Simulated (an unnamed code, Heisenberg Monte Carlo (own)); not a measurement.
# Gd2SO2: checking a spin model with pencil and paper

Given the computed couplings of Gd2SO2, work out by hand what they imply, and check the program's own numbers.

Program: the unnamed code. Level of theory: PBEsol with U = 6 eV on Gd f; plane-wave spin-polarised DFT, collinear, default PAW files, exchange couplings from one run's states. Results are calculated unless marked as measured.

In doubt: couplings from runs with rigid moments are approximate, which bears on exchange couplings and what follows from them.

### Step 1. The structure

Symmetry: P-3m1, No. 164, trigonal system. Conventional cell: a = 3.851 Å, b = 3.851 Å, c = 6.664 Å, α = 90.00°, β = 90.00°, γ = 120.00°. Nearest to Gd lie 4 O at 2.33 to 2.40 Å and 3 S at 2.85 Å. Nearest to S lie 6 Gd at 2.85 Å. O has 4 Gd at 2.33 to 2.40 Å nearest. Farther neighbours and most contacts between anions are not listed.

Coordinates:

```cif
data_structure
_symmetry_space_group_name_H-M 'P-3m1'
_symmetry_Int_Tables_number 164
_cell_length_a 3.8510
_cell_length_b 3.8510
_cell_length_c 6.6640
_cell_angle_alpha 90.000
_cell_angle_beta 90.000
_cell_angle_gamma 120.000
_cell_volume 85.59
loop_
_atom_site_label
_atom_site_type_symbol
_atom_site_symmetry_multiplicity
_atom_site_Wyckoff_symbol
_atom_site_fract_x
_atom_site_fract_y
_atom_site_fract_z
_atom_site_occupancy
Gd1 Gd 2 d 0.66667 0.33333 0.26800 1
S1 S 1 a 0.00000 0.00000 0.00000 1
O1 O 2 d 0.33333 0.66667 0.37200 1
```

### Step 2. Given

input.yaml

```yaml
crystal:
  lattice:
    - [3.851, 0.0, 0.0]
    - [-1.9255, 3.33506383, 0.0]
    - [0.0, 0.0, 6.664]
  atoms:
    - { symbol: Gd, position: [0.6666666667, 0.3333333333, 0.268], spin: 6.9 }
    - { symbol: Gd, position: [0.3333333333, 0.6666666667, 0.732], spin: -6.9 }
    - { symbol: S, position: [0.0, 0.0, 0.0] }
    - { symbol: O, position: [0.3333333333, 0.6666666667, 0.372] }
    - { symbol: O, position: [0.6666666667, 0.3333333333, 0.628] }
magnetization:
  spin_polarized: true
kpoints:
  mp_grid: { grid: [8, 8, 4] }
  band_path:
    path:
      - [0.0, 0.0, 0.0]
      - [0.5, 0.0, 0.0]
      - [0.3333333333, 0.3333333333, 0.0]
      - [0.0, 0.0, 0.0]
      - [0.0, 0.0, 0.5]
      - [0.5, 0.0, 0.5]
      - [0.3333333333, 0.3333333333, 0.5]
    npoints: 11
hamiltonian:
  xc: pbesol
  hubbard:
    sites: [{ species: Gd, l: f, u_eff: 6.0 }]
    projectors: ortho-atomic
scf:
  occupations: { method: fermi_dirac, width: 0.05 }
  lower_state_search: "off"
output:
  write_bands: true
  eigenstates:
    nscf_kmesh: { grid: [8, 8, 4] }
    top_band: c81
    exchange_couplings: { magnetic: [{ species: Gd }] }
checkpoint:
  read: ground.run
```

The run is started by

```sh
> dft run input.yaml --threads 4 --pin off --max-ram 8192MiB --backend cpu --events-out ev --progress --plain --runs-dir out
```

Numbers of over 12 decimals in the logs are rounded to 6 here.

Output:

```text
[...]
k-point 1 ↑: bands = [... 23 lower, 8.5030, 10.2222, 10.4337, 10.4337, 14.1596, 14.9257, 14.9257, 15.5745, ... 10 higher]
  k-point 2 ↑: bands = [... 23 lower, 9.1507, 9.5905, 10.4502, 10.4502, 14.2194, 15.0614, 15.0614, 15.6806, ... 10 higher]
  k-point 34 ↓: bands = [... 23 lower, 9.2687, 9.4991, 9.8089, 9.8906, 14.6591, 15.1181, 15.6477, 15.8853, ... 10 higher]
Occupation matrices written to <dir>
[key lines of the parts left out:]
SCF converged after 2 iterations
Magnetization: 0.0000 μB (27.0000 up, 27.0000 down)
Free energy (F): -20472.745516 eV
Fermi energy:    12.196712 eV
```

Elapsed: 2.4 min, on 4 threads of Arm Neoverse V2, shared host; peak memory 2.5 GiB.

This run about the antiferromagnetic state, at constrained moments, gave the couplings below. The convention is E = −Σ J_ij e_i·e_j over ordered pairs of unit vectors, so every pair counts twice and J > 0 favours parallel moments. The Gd atoms that carry the moments see the same couplings, so one of them stands for all; s is +1 for neighbours whose moment is parallel in this state and −1 for opposed ones.

```tsv
distance (Å)	neighbours z	s	J (meV)
3.81	3	-1	-0.122
3.85	6	+1	-0.0868
4.21	3	-1	-0.11
5.42	3	-1	-0.00441
5.70	3	-1	-0.198
6.65	6	-1	0.00107
6.66	8	+1	0.00075
6.88	6	-1	0.00219
7.70	18	+1	0.00151
```

Shells beyond 7.70 Å are left out: from this cut on the running sum stays, over the next shells, within 2.5 % of the sum out to 11.7 Å, so closeness to the program's value is partly built in; the exercise shows the formula.

### Step 3. Mean-field temperature

Replace the neighbours of one spin by their thermal mean, ⟨e_j⟩ = s_j m ẑ. Since each pair enters the energy twice, the spin feels E = −h e_z with h = 2 J₀ m and J₀ = Σ z s J. A classical unit vector in this field has m = L(h/k_BT), and the Langevin function starts as L(x) ≈ x/3. A solution with m ≠ 0 first appears where 2 J₀/(3 k_BT) = 1.

| distance (Å) | z × s × J | term (meV) | running J₀ (meV) | 2 J₀/3k_B (K) |
| --- | --- | --- | --- | --- |
| 3.81 | 3 × (-1) × (-0.122) | 0.366 | 0.366 | 2.83 |
| 3.85 | 6 × (+1) × (-0.0868) | -0.521 | -0.155 | -1.20 |
| 4.21 | 3 × (-1) × (-0.11) | 0.33 | 0.175 | 1.36 |
| 5.42 | 3 × (-1) × (-0.00441) | 0.0132 | 0.188 | 1.46 |
| 5.70 | 3 × (-1) × (-0.198) | 0.594 | 0.782 | 6.05 |
| 6.65 | 6 × (-1) × (0.00107) | -0.00642 | 0.776 | 6.00 |
| 6.66 | 8 × (+1) × (0.00075) | 0.006 | 0.782 | 6.05 |
| 6.88 | 6 × (-1) × (0.00219) | -0.0131 | 0.769 | 5.95 |
| 7.70 | 18 × (+1) × (0.00151) | 0.0272 | 0.796 | 6.16 |

With k_B = 0.08617 meV/K: T = 2 × 0.7961 / (3 × 0.08617) = 6.16 K. The program, summing all shells, gives 6.12 K.

### Step 4. Energies of other orders

The energy of a collinear order is −Σ z s J a spin, with the signs s of that order. Summed by program over every pair out to 11.7 Å, against the free energies of self-consistent runs at a smearing of 0.05 eV (meV a magnetic atom, above «antiferro +−»; q in fractions of the reciprocal vectors of the smallest cell):

| typed order | from the couplings | self-consistent | largest moment (μB) |
| --- | --- | --- | --- |
| antiferro q=(0,1/2,0) +−−+ | 1.00 | 0.643 | 6.87 |
| antiferro q=(0,1/2,1/2) +−+− | 1.20 | 0.800 | 6.87 |
| antiferro q=(0,0,1/2) +−−+ | 1.85 | 1.83 | 6.87 |
| ferro ++ | 2.55 | 2.52 | 6.87 |

### Step 5. Results

* J₀ from the table: 0.796 meV
* mean-field temperature by hand: 6.16 K
* mean-field temperature of the program: 6.12 K

The table gives J₀ = 0.796 meV and a mean-field temperature of 6.16 K, 0.65 % from the program's value. Summed by distance, the neighbours at 5.70 Å support the order most, with 0.594 meV. The negative terms, 3 of 9, work against the order and lower J₀ by 0.540 meV together. The couplings miss the energies of the other orders by up to 56 %; leaving out the last 1 Å of pairs moves the sums by under 0.01 meV. Fluctuations lower the estimate: 3.41 K by Monte Carlo (own code), smoothed heat-capacity peak and 3.63 K by its susceptibility peak, against 6.12 K in mean field.

What this leaves open: In sibling runs with other settings (the kind of rotation and strain; 1 of 7 at rigid moments) the mean-field temperature, where this order stays the lowest by its couplings, runs from 5.21 to 7.02 K; it is not, or not firmly, in 3 (rigid moments, isotropic strain -2 % and isotropic strain -4 %). This exercise is set only for crystals whose listed pairs give the program's mean-field value within 4 %, so that agreement is no test of the method. Temperatures are for classical spins of fixed length. Couplings of f moments are uncertain: rigid ones can be several times the constrained ones, and both can miss. Leaving out the upper third of the empty bands moves the rigid couplings of this run by 19 % of the largest, so the sums are far from converged. The cell is a database entry; whether it is the phase that this substance takes at low temperature was not checked, so the results belong to this structure alone. The program's own search for lower states was off in the run that this rests on. The 4f shell is half filled, so it carries no orbital moment to first order.

[Logs and program files are shortened in this print: banners, set-up blocks, solver, clock and traceback lines can be left out without a mark of their own.]

[Logs are printed without paths, hosts, clocks, repeated set-up lines and the standing remarks that a program may print on its own settings, such as how far it seeks lower states.]

[Hosts, paths, dates, database ids (printed as entryN), source tags and the programs' standing remarks are cut or masked in the printed files.]

[Where a cell is said to come from a database of computed structures, the database is the Materials Project.]
